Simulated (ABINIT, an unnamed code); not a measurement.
# Quasiparticle gap of Diamond (Fd-3m, 2 atoms a cell) in ABINIT, part 2 of 3

How does a plane-wave GW calculation on Diamond (Fd-3m, 2 atoms a cell) run from the first input to the gap?

ABINIT 10.8.3.22 (patched build); LDA and many-body steps on it, plane waves. Known limits of the many-body steps: not at the basis limit; coarse k mesh.

So far. Step 2 (Ground state): The gap is indirect, with the least direct gap 1.38 eV higher.

### 3. Bands along the symmetry lines

Level of this step: DFT, LDA, plane waves, norm-conserving pseudopotentials (ABINIT).

Levels along a band path, at the cheap level, show where the edges lie and whether the meshes to come will hold them.

Input file run.abi:

```
acell 3*1.0 Angstrom
rprim 
  -0.000000000000 1.783370000000 1.783370000000
  1.783370000000 -0.000000000000 1.783370000000
  1.783370000000 1.783370000000 0.000000000000
ntypat 1
znucl 6
natom 2
typat 1 1
xred 
  -0.000000000000 0.000000000000 0.000000000000
  0.250000000000 0.250000000000 0.250000000000
pp_dirpath "pseudos"
pseudos "C.upf"
ecut 37
iscf -2
irdden 1
kptopt 0
nkpt 50
kpt 
  0.00000000 0.00000000 0.00000000
  0.06250000 0.00000000 0.06250000
  0.12500000 0.00000000 0.12500000
  0.18750000 0.00000000 0.18750000
  0.25000000 0.00000000 0.25000000
  0.31250000 0.00000000 0.31250000
  0.37500000 0.00000000 0.37500000
  0.43750000 0.00000000 0.43750000
  0.50000000 0.00000000 0.50000000
  0.51562500 0.03125000 0.51562500
  0.53125000 0.06250000 0.53125000
  0.54687500 0.09375000 0.54687500
  0.56250000 0.12500000 0.56250000
  0.57812500 0.15625000 0.57812500
  0.59375000 0.18750000 0.59375000
  0.60937500 0.21875000 0.60937500
  0.62500000 0.25000000 0.62500000
  0.37500000 0.37500000 0.75000000
  0.32812500 0.32812500 0.65625000
  0.28125000 0.28125000 0.56250000
  0.23437500 0.23437500 0.46875000
  0.18750000 0.18750000 0.37500000
  0.14062500 0.14062500 0.28125000
  0.09375000 0.09375000 0.18750000
  0.04687500 0.04687500 0.09375000
  0.00000000 0.00000000 0.00000000
  0.06250000 0.06250000 0.06250000
  0.12500000 0.12500000 0.12500000
  0.18750000 0.18750000 0.18750000
  0.25000000 0.25000000 0.25000000
  0.31250000 0.31250000 0.31250000
  0.37500000 0.37500000 0.37500000
  0.43750000 0.43750000 0.43750000
  0.50000000 0.50000000 0.50000000
  0.50000000 0.46875000 0.53125000
  0.50000000 0.43750000 0.56250000
  0.50000000 0.40625000 0.59375000
  0.50000000 0.37500000 0.62500000
  0.50000000 0.34375000 0.65625000
  0.50000000 0.31250000 0.68750000
  0.50000000 0.28125000 0.71875000
  0.50000000 0.25000000 0.75000000
  0.50000000 0.21875000 0.71875000
  0.50000000 0.18750000 0.68750000
  0.50000000 0.15625000 0.65625000
  0.50000000 0.12500000 0.62500000
  0.50000000 0.09375000 0.59375000
  0.50000000 0.06250000 0.56250000
  0.50000000 0.03125000 0.53125000
  0.50000000 0.00000000 0.50000000
istwfk *1
nband 11
nbdbuf 2
tolwfr 1e-08
nstep 40
prtwf 0
prtvol 0
indata_prefix "in"
outdata_prefix "out"
tmpdata_prefix "tmp"
```

Started as:

```
$ abinit run.abi > log
```

Numbers of over 12 decimals in the logs are rounded to 6 here.

What it wrote:

```text
.Version 10.8.3.22 of ABINIT. v10.8.2 released Aug 2026.

 Symmetries : space group Fd -3 m (#227); Bravais cF (face-center cubic)
[... echo of the input left out ...]
== DATASET  1 ==================================================================
-   mpi_nproc: 1, omp_nthreads: -1 (-1 if OMP is not activated)

--- !DatasetInfo
iteration_state: {dtset: 1, }
dimensions: {natom: 2, nkpt: 50, mband: 11, nsppol: 1, nspinor: 1, nspden: 1, mpw: 869, }
cutoff_energies: {ecut:  37.0, pawecutdg:  -1.0, }
electrons: {nelect:   8.00000000E+00, charge:   0.00000000E+00, occopt:   1.00000000E+00, tsmear:   1.00000000E-02, }

 Real(R)+Recip(G) space primitive vectors, cartesian coordinates (Bohr,Bohr^-1):
 R(1)=  0.0000000  3.3700809  3.3700809  G(1)= -0.1483644  0.1483644  0.1483644
 R(2)=  3.3700809  0.0000000  3.3700809  G(2)=  0.1483644 -0.1483644  0.1483644
 R(3)=  3.3700809  3.3700809  0.0000000  G(3)=  0.1483644  0.1483644 -0.1483644
 Unit cell volume ucvol=  7.6551017E+01 bohr^3
 Angles (23,13,12)=  6.00000000E+01  6.00000000E+01  6.00000000E+01 degrees

 getcut: wavevector=  0.0000  0.0000  0.0000  ngfft=  30  30  30
         ecut(hartree)=     37.000   => boxcut(ratio)=   2.30135

 getcut : COMMENT -
  Note that boxcut > 2.2 ; recall that boxcut=Gcut(box)/Gcut(sphere) = 2
  is sufficient for exact treatment of convolution.
  Such a large boxcut is a waste : you could raise ecut
  e.g. ecut=   48.989798 Hartrees makes boxcut=2

--- Pseudopotential description ------------------------------------------------
- C Generated using ONCVPSP code by D. R. Hamann
-  6.00000   4.00000  180309                  znucl, zion, pspdat
12 -1012 1 -1 1234                            pspcod,pspxc,lmax,lloc,mmax
     nproj     2     2
  pspatm : epsatm=    4.35103003
         --- l  ekb(1:nproj) -->
             0    6.431505    0.400560
             1   -4.185684   -0.892924
 pspatm: atomic psp has been read  and splines computed

--------------------------------------------------------------------------------

================================================================================
 prteigrs : about to open file out_EIG
 Non-SCF case, kpt    1 (  0.00000  0.00000  0.00000), residuals and eigenvalues=
  1.01E-09  2.01E-09  2.78E-09  1.61E-09  3.91E-09  4.62E-09  7.77E-09  5.68E-09
  2.62E-09  8.21E-05  5.47E-04
 -4.1574E-01  3.6879E-01  3.6879E-01  3.6879E-01  5.7315E-01  5.7315E-01
  5.7315E-01  8.6555E-01  1.0668E+00  1.3609E+00  1.3699E+00
 Non-SCF case, kpt    2 (  0.06250  0.00000  0.06250), residuals and eigenvalues=
  7.07E-10  1.03E-09  7.31E-09  2.43E-09  1.46E-09  7.74E-09  2.12E-09  3.46E-09
[...]
-4.1044E-01  3.4838E-01  3.4838E-01  3.5638E-01  5.6912E-01  5.9797E-01
  5.9797E-01  8.6808E-01  1.0758E+00  1.2349E+00  1.3772E+00
 Non-SCF case, kpt    3 (  0.12500  0.00000  0.12500), residuals and eigenvalues=
  6.87E-09  1.20E-09  6.56E-09  4.02E-09  1.91E-09  4.38E-09  4.97E-09  4.40E-09
[...]
-3.9460E-01  3.0522E-01  3.0522E-01  3.2169E-01  5.5851E-01  6.5418E-01
  6.5418E-01  8.6174E-01  1.1003E+00  1.1337E+00  1.3876E+00
[...]
Non-SCF case, kpt   49 (  0.50000  0.03125  0.53125), residuals and eigenvalues=
[...]
-9.4673E-02 -9.4673E-02  1.3364E-01  1.3364E-01  5.4914E-01  5.4914E-01
  9.7696E-01  9.7696E-01  1.2075E+00  1.2075E+00  1.5512E+00
 Non-SCF case, kpt   50 (  0.50000  0.00000  0.50000), residuals and eigenvalues=
[...]
-9.5552E-02 -9.5552E-02  1.3663E-01  1.3663E-01  5.4369E-01  5.4369E-01
  9.7942E-01  9.7942E-01  1.2106E+00  1.2106E+00  1.5571E+00

--- !ResultsGS
iteration_state: {dtset: 1, }
comment   : Summary of ground state results
lattice_vectors:
- [ -0.0000000,   3.3700809,   3.3700809, ]
- [  3.3700809,  -0.0000000,   3.3700809, ]
- [  3.3700809,   3.3700809,   0.0000000, ]
lattice_lengths: [   4.76601,    4.76601,    4.76601, ]
lattice_angles: [ 60.000,  60.000,  60.000, ] # degrees, (23, 13, 12)
lattice_volume:   7.6551017E+01
convergence: {deltae:  0.000E+00, res2:  0.000E+00, residm:  9.912E-09, diffor:  0.000E+00, }
etotal    :  -1.20638261E+01
entropy   :   0.00000000E+00
fermie    :   3.68790911E-01
cartesian_stress_tensor: null
pressure_GPa: null
xred      :
- [  0.0000E+00,   0.0000E+00,   0.0000E+00,  C]
- [  2.5000E-01,   2.5000E-01,   2.5000E-01,  C]
cartesian_forces: null
force_length_stats: {min: null, max: null, mean: null, }

 Integrated electronic density in atomic spheres:
 ------------------------------------------------
 Atom  Sphere_radius  Integrated_density
[...]
================================================================================

 ----iterations are completed or convergence reached----

 Mean square residual over all n,k,spin=   37.366E-10; max=  99.124E-10
 reduced coordinates (array xred) for    2 atoms
[...]
cartesian coordinates (angstrom) at end:
    1      0.000000     0.000000     0.000000
    2      0.891685     0.891685     0.891685
 length scales=  1.889726125908  1.889726125908  1.889726125908 bohr
              =  1.000000000000  1.000000000000  1.000000000000 angstroms
 prteigrs : about to open file out_EIG
 Eigenvalues (hartree) for nkpt=  50  k points:
 kpt#   1, nband= 11, wtk=  1.00000, kpt=  0.0000  0.0000  0.0000 (reduced coord)
[...]
kpt#   2, nband= 11, wtk=  1.00000, kpt=  0.0625  0.0000  0.0625 (reduced coord)
[...]
kpt#   3, nband= 11, wtk=  1.00000, kpt=  0.1250  0.0000  0.1250 (reduced coord)
[...]
kpt#  49, nband= 11, wtk=  1.00000, kpt=  0.5000  0.0313  0.5313 (reduced coord)
  -0.09467   -0.09467    0.13364    0.13364    0.54914    0.54914    0.97696    0.97696
   1.20749    1.20749    1.55122
 kpt#  50, nband= 11, wtk=  1.00000, kpt=  0.5000  0.0000  0.5000 (reduced coord)
  -0.09555   -0.09555    0.13663    0.13663    0.54369    0.54369    0.97942    0.97942
   1.21064    1.21064    1.55712

== END DATASET(S) ==============================================================
================================================================================

 -outvars: echo values of variables after computation  --------
            nband          11
             nkpt          50
          spgroup         227
 [... the other variables as echoed above ...]

 Calculation completed.
```

Hardware: 1 MPI rank of Arm Neoverse V2, shared host.

Numbers from this step:

| Quantity | Value |
| --- | --- |
| gap | 4.142 eV |
| k of the valence top | 0, 0, 0 |
| k of the conduction bottom | 0.375, 0, 0.375 |
| least direct gap | 5.561 eV |

The gap is 4.142 eV, −0.036 eV from the run before at this level.

The electronic bands at the labelled points (eV, zero at the top of the highest filled band; v1 is the highest filled band, c1 the lowest empty one):

| point | v4 | v3 | v2 | v1 | c1 | c2 | c3 | c4 |
| --- | --- | --- | --- | --- | --- | --- | --- | --- |
| Γ | -21.35 | 0.00 | 0.00 | 0.00 | 5.56 | 5.56 | 5.56 | 13.52 |
| halfway | -19.07 | -4.41 | -4.13 | -4.13 | 4.44 | 10.24 | 11.51 | 11.51 |
| X | -12.64 | -12.64 | -6.32 | -6.32 | 4.76 | 4.76 | 16.62 | 16.62 |
| halfway | -12.54 | -12.38 | -7.60 | -6.08 | 4.99 | 6.65 | 15.95 | 16.29 |
| U | -12.79 | -11.61 | -9.38 | -5.38 | 5.67 | 10.70 | 14.24 | 15.52 |
| jump to K | -12.79 | -11.61 | -9.38 | -5.38 | 5.67 | 10.70 | 14.24 | 15.52 |
| halfway | -18.79 | -6.44 | -5.57 | -1.75 | 8.11 | 8.65 | 10.02 | 13.63 |
| Γ | -21.35 | 0.00 | 0.00 | 0.00 | 5.56 | 5.56 | 5.56 | 13.52 |
| halfway | -19.63 | -6.55 | -1.75 | -1.75 | 7.75 | 7.75 | 8.22 | 14.56 |
| L | -15.51 | -13.39 | -2.81 | -2.81 | 8.43 | 8.43 | 9.04 | 15.40 |
| halfway | -14.50 | -12.36 | -6.28 | -4.71 | 8.22 | 9.49 | 13.04 | 14.72 |
| W | -11.80 | -11.80 | -8.38 | -8.38 | 10.50 | 10.50 | 12.35 | 12.35 |
| halfway | -12.28 | -12.28 | -7.34 | -7.34 | 6.85 | 6.85 | 15.43 | 15.43 |
| X | -12.64 | -12.64 | -6.32 | -6.32 | 4.76 | 4.76 | 16.62 | 16.62 |

The electronic bands as a text plot (rows in eV, shown from -8.0 to 10.1 only):

```
    9.8 |    +           +    +++                     ++ + +
    9.0 |                       +              +++++++  +   +
    8.3 |       ++            +++++         ++++++++++++
    7.5 |  ++           +   ++     ++      ++
    6.7 |         +    +   +     ++      ++                  +
    6.0 | +               +        +++  +                     +
    5.2 |++++      ++ ++++            ++                       ++
    4.5 |    ++++++++++
    3.7 |
    3.0 |
    2.2 |
    1.4 |
    0.7 |
   -0.1 |**                        ******
   -0.8 | *                      **  *  ***
   -1.6 |  **                   *          **
   -2.3 |    *                **   **    **  ***
   -3.1 |    *                                  *****
   -3.8 |     **            **   **                 **
   -4.6 |     **           *     **        *          *
   -5.4 |       **       **     *                    * *
   -6.1 |       *********       *                     *         *
   -6.9 |             *       **            *           *     **
   -7.6 |              *                               * *   *
         Γ           X  U|K            Γ         L        W     X
```

### 4. Empty states on the mesh, 6×6×6 mesh, 82 bands

The sums over transitions need many empty states on a uniform mesh; this step solves for them.

Input file run.abi:

```
acell 3*1.0 Angstrom
rprim 
  -0.000000000000 1.783370000000 1.783370000000
  1.783370000000 -0.000000000000 1.783370000000
  1.783370000000 1.783370000000 0.000000000000
ntypat 1
znucl 6
natom 2
typat 1 1
xred 
  -0.000000000000 0.000000000000 0.000000000000
  0.250000000000 0.250000000000 0.250000000000
pp_dirpath "pseudos"
pseudos "C.upf"
ecut 37
ngkpt 6 6 6
nshiftk 1
shiftk 0 0 0
kptopt 1
chksymbreak 0
iscf -2
irdden 1
istwfk *1
nband 82
nbdbuf 6
tolwfr 1e-09
nstep 60
prtvol 0
indata_prefix "in"
outdata_prefix "out"
tmpdata_prefix "tmp"
```

Started as:

```
$ abinit run.abi > log
```

What it wrote:

```text
.Version 10.8.3.22 of ABINIT. v10.8.2 released Aug 2026.

 Symmetries : space group Fd -3 m (#227); Bravais cF (face-center cubic)
[... echo of the input left out ...]
== DATASET  1 ==================================================================
-   mpi_nproc: 1, omp_nthreads: -1 (-1 if OMP is not activated)

--- !DatasetInfo
iteration_state: {dtset: 1, }
dimensions: {natom: 2, nkpt: 16, mband: 82, nsppol: 1, nspinor: 1, nspden: 1, mpw: 869, }
cutoff_energies: {ecut:  37.0, pawecutdg:  -1.0, }
electrons: {nelect:   8.00000000E+00, charge:   0.00000000E+00, occopt:   1.00000000E+00, tsmear:   1.00000000E-02, }

 Real(R)+Recip(G) space primitive vectors, cartesian coordinates (Bohr,Bohr^-1):
 R(1)=  0.0000000  3.3700809  3.3700809  G(1)= -0.1483644  0.1483644  0.1483644
 R(2)=  3.3700809  0.0000000  3.3700809  G(2)=  0.1483644 -0.1483644  0.1483644
 R(3)=  3.3700809  3.3700809  0.0000000  G(3)=  0.1483644  0.1483644 -0.1483644
 Unit cell volume ucvol=  7.6551017E+01 bohr^3
 Angles (23,13,12)=  6.00000000E+01  6.00000000E+01  6.00000000E+01 degrees

 getcut: wavevector=  0.0000  0.0000  0.0000  ngfft=  30  30  30
         ecut(hartree)=     37.000   => boxcut(ratio)=   2.30135

 getcut : COMMENT -
  Note that boxcut > 2.2 ; recall that boxcut=Gcut(box)/Gcut(sphere) = 2
  is sufficient for exact treatment of convolution.
  Such a large boxcut is a waste : you could raise ecut
  e.g. ecut=   48.989798 Hartrees makes boxcut=2

--- Pseudopotential description ------------------------------------------------
- C Generated using ONCVPSP code by D. R. Hamann
-  6.00000   4.00000  180309                  znucl, zion, pspdat
12 -1012 1 -1 1234                            pspcod,pspxc,lmax,lloc,mmax
     nproj     2     2
  pspatm : epsatm=    4.35103003
         --- l  ekb(1:nproj) -->
             0    6.431505    0.400560
             1   -4.185684   -0.892924
 pspatm: atomic psp has been read  and splines computed

--------------------------------------------------------------------------------

================================================================================
 prteigrs : about to open file out_EIG
 Non-SCF case, kpt    1 (  0.00000  0.00000  0.00000), residuals and eigenvalues=
  1.06E-10  1.28E-10  1.60E-10  3.96E-10  8.44E-11  6.65E-10  7.93E-10  9.45E-10
  6.98E-10  3.03E-10  4.37E-10  7.15E-11  3.47E-10  4.81E-10  8.17E-10  1.45E-10
  7.20E-11  3.81E-10  1.36E-10  4.79E-10  7.52E-10  5.42E-11  5.69E-10  9.18E-11
[...]
2.77E-07  6.78E-06
 -4.1574E-01  3.6879E-01  3.6879E-01  3.6879E-01  5.7315E-01  5.7315E-01
  5.7315E-01  8.6555E-01  1.0668E+00  1.3603E+00  1.3603E+00  1.3748E+00
  1.3748E+00  1.3748E+00  1.6300E+00  2.0909E+00  2.0909E+00  2.0909E+00
[...]
6.5754E+00  6.7406E+00  7.0561E+00  7.0561E+00  7.0561E+00  7.5441E+00
  7.5441E+00  7.5798E+00  7.5798E+00  7.5798E+00  7.5985E+00  7.5985E+00
  7.5985E+00  7.6969E+00  7.6969E+00  7.6969E+00
 prteigrs : prtvol=0 or 1, do not print more k-points.

--- !ResultsGS
iteration_state: {dtset: 1, }
comment   : Summary of ground state results
lattice_vectors:
- [ -0.0000000,   3.3700809,   3.3700809, ]
- [  3.3700809,  -0.0000000,   3.3700809, ]
- [  3.3700809,   3.3700809,   0.0000000, ]
lattice_lengths: [   4.76601,    4.76601,    4.76601, ]
lattice_angles: [ 60.000,  60.000,  60.000, ] # degrees, (23, 13, 12)
lattice_volume:   7.6551017E+01
convergence: {deltae:  0.000E+00, res2:  0.000E+00, residm:  9.975E-10, diffor:  0.000E+00, }
etotal    :  -1.20638261E+01
entropy   :   0.00000000E+00
fermie    :   3.68790911E-01
cartesian_stress_tensor: null
pressure_GPa: null
xred      :
- [  0.0000E+00,   0.0000E+00,   0.0000E+00,  C]
- [  2.5000E-01,   2.5000E-01,   2.5000E-01,  C]
cartesian_forces: null
force_length_stats: {min: null, max: null, mean: null, }

 Integrated electronic density in atomic spheres:
 ------------------------------------------------
 Atom  Sphere_radius  Integrated_density
    1        2.00000          4.69161343
    2        2.00000          4.65376417
================================================================================

 ----iterations are completed or convergence reached----

 Mean square residual over all n,k,spin=   33.656E-11; max=  99.746E-11
 reduced coordinates (array xred) for    2 atoms
       0.000000000000      0.000000000000      0.000000000000
       0.250000000000      0.250000000000      0.250000000000

 cartesian coordinates (angstrom) at end:
    1      0.000000     0.000000     0.000000
    2      0.891685     0.891685     0.891685
 length scales=  1.889726125908  1.889726125908  1.889726125908 bohr
              =  1.000000000000  1.000000000000  1.000000000000 angstroms
 prteigrs : about to open file out_EIG
 Eigenvalues (hartree) for nkpt=  16  k points:
 kpt#   1, nband= 82, wtk=  0.00463, kpt=  0.0000  0.0000  0.0000 (reduced coord)
[...]
6.57540    6.57540    6.57540    6.74057    7.05613    7.05613    7.05613    7.54408
   7.54408    7.57980    7.57980    7.57980    7.59846    7.59846    7.59846    7.69686
   7.69686    7.69687
 prteigrs : prtvol=0 or 1, do not print more k-points.

== END DATASET(S) ==============================================================
================================================================================

 -outvars: echo values of variables after computation  --------
            nband          82
             nkpt          16
          spgroup         227
 [... the other variables as echoed above ...]

 Calculation completed.
```

Hardware: 1 MPI rank.

This step gave:

| Property | Result |
| --- | --- |
| gap | 4.162 eV |
| k of the valence top | 0, 0, 0 |
| k of the conduction bottom | 0.3333, 0.3333, 0 |
| least direct gap | 5.561 eV |
| k points computed | 16 |
| lowest point of the top converged band, above the valence top | 175.9665 eV |

On this mesh the gap is 4.162 eV.

### 5. Screening, 6×6×6 mesh, 76 bands, screening to 217.7 eV

The RPA dielectric matrix is built and inverted for each q.

This step: RPA screening on LDA, plane waves, norm-conserving pseudopotentials.

Edit run.abi of step 4 so:

```diff
@@ -20,10 +20,11 @@
 chksymbreak 0
-iscf -2
-irdden 1
 istwfk *1
-nband 82
-nbdbuf 6
-tolwfr 1e-09
-nstep 60
-prtvol 0
+occopt 1
+irdwfk 1
+optdriver 3
+nband 76
+ecuteps 8
+inclvkb 2
+awtr 1
+symchi 1
 indata_prefix "in"
```

Started as:

```
$ abinit run.abi > log
```

What it wrote:

```text
.Version 10.8.3.22 of ABINIT. v10.8.2 released Aug 2026.

 Symmetries : space group Fd -3 m (#227); Bravais cF (face-center cubic)
[... echo of the input left out ...]
== DATASET  1 ==================================================================
-   mpi_nproc: 1, omp_nthreads: -1 (-1 if OMP is not activated)

--- !DatasetInfo
iteration_state: {dtset: 1, }
dimensions: {natom: 2, nkpt: 16, mband: 76, nsppol: 1, nspinor: 1, nspden: 1, mpw: 869, }
cutoff_energies: {ecut:  37.0, pawecutdg:  -1.0, }
electrons: {nelect:   8.00000000E+00, charge:   0.00000000E+00, occopt:   1.00000000E+00, tsmear:   1.00000000E-02, }

 SCREENING: Calculation of the susceptibility and dielectric matrices

 Based on a program developped by R.W. Godby, V. Olevano, G. Onida, and L. Reining.
 Incorporated in ABINIT by V. Olevano, G.-M. Rignanese, and M. Torrent.
.Using double precision arithmetic ; gwpc =  8

[... cell and pseudopotentials left out ...]
--------------------------------------------------------------------------------

 ==== K-mesh for the wavefunctions ====
 Number of points in the irreducible wedge :    16
[... list of points left out ...]
 Together with 48 symmetry operations and time-reversal symmetry
 yields   216 points in the full Brillouin Zone.

 ==== Q-mesh for the screening function ====
 Number of points in the irreducible wedge :    16
[... list of points left out ...]
 Together with 48 symmetry operations and time-reversal symmetry
 yields   216 points in the full Brillouin Zone.

 setmesh: FFT mesh size selected  =    20x   20x   20
          total number of points  =         8000

 vcoul_init : cutoff-mode = AUXILIARY_FUNCTION
 q-points for optical limit:   1
     1)      0.000010    0.000020    0.000030

- screening: taking advantage of time-reversal symmetry
- Maximum band index for partially occupied states nbvw = 4
- Remaining bands to be divided among processors   nbcw = 72
- Number of bands treated by each node ~72

 Number of electrons calculated from density =    8.0000; Expected =    8.0000
 average of density, n =  0.104505
 r_s =    1.3170
 omega_plasma =   31.1835 [eV]

 calculating chi0 at frequencies [eV] :
  1    0.000000E+00    0.000000E+00
  2    0.000000E+00    3.118352E+01

--------------------------------------------------------------------------------
  q-point number  1        q = ( 0.000000, 0.000000, 0.000000) [r.l.u.]
--------------------------------------------------------------------------------
[... chi0 elements left out ...]
 For q-point:  0.000010 0.000020 0.000030
  dielectric constant =   5.7991
  dielectric constant without local fields =   6.2259

  Average fulfillment of the sum rule on Im[epsilon] for q-point    1 :     92.35  [%]
[... wings left out ...]
  q-point number  2        q = ( 0.166667, 0.000000, 0.000000) [r.l.u.]
--------------------------------------------------------------------------------
[... chi0 elements left out ...]
  Average fulfillment of the sum rule on Im[epsilon] for q-point    2 :     98.62  [%]

 [... 14 further q-points ...]
```

The job ended (1 MPI rank).

Numbers from this step:

- ε∞ with local fields, on this mesh, along the program's q direction: 5.799
- the same without local fields: 6.226
- plasma frequency: 31.18 eV
- plane waves in the screening matrix: 65

Local fields lower ε∞ by 7 %. On a Γ-centred mesh this coarse the value itself is usually too large, while a short band sum pulls it down.

(Part 2 of 3 ends here.)

[Paths, hosts, dates, memory and timing lines, banners, echoed tables and standing remarks are left out of the program output.]

[Logs are printed without paths, hosts, clocks, repeated set-up lines and the standing remarks that a program may print on its own settings, such as how far it seeks lower states.]

[Runs of the session that timed out or met a known fault of the program may be left out.]

[Hosts, paths, dates, database ids (printed as entryN), source tags and the programs' standing remarks are cut or masked in the printed files.]

[G0W0 gaps are taken among the corrected bands and points alone; a level outside them can change the order at an edge.]

[Where the unnamed code stands beside ABINIT at settings called matched, ABINIT's density can come from a denser mesh and the files from another edition; pairs whose starting gaps differed by over 0.03 eV were left out, so agreement reads better than it is.]
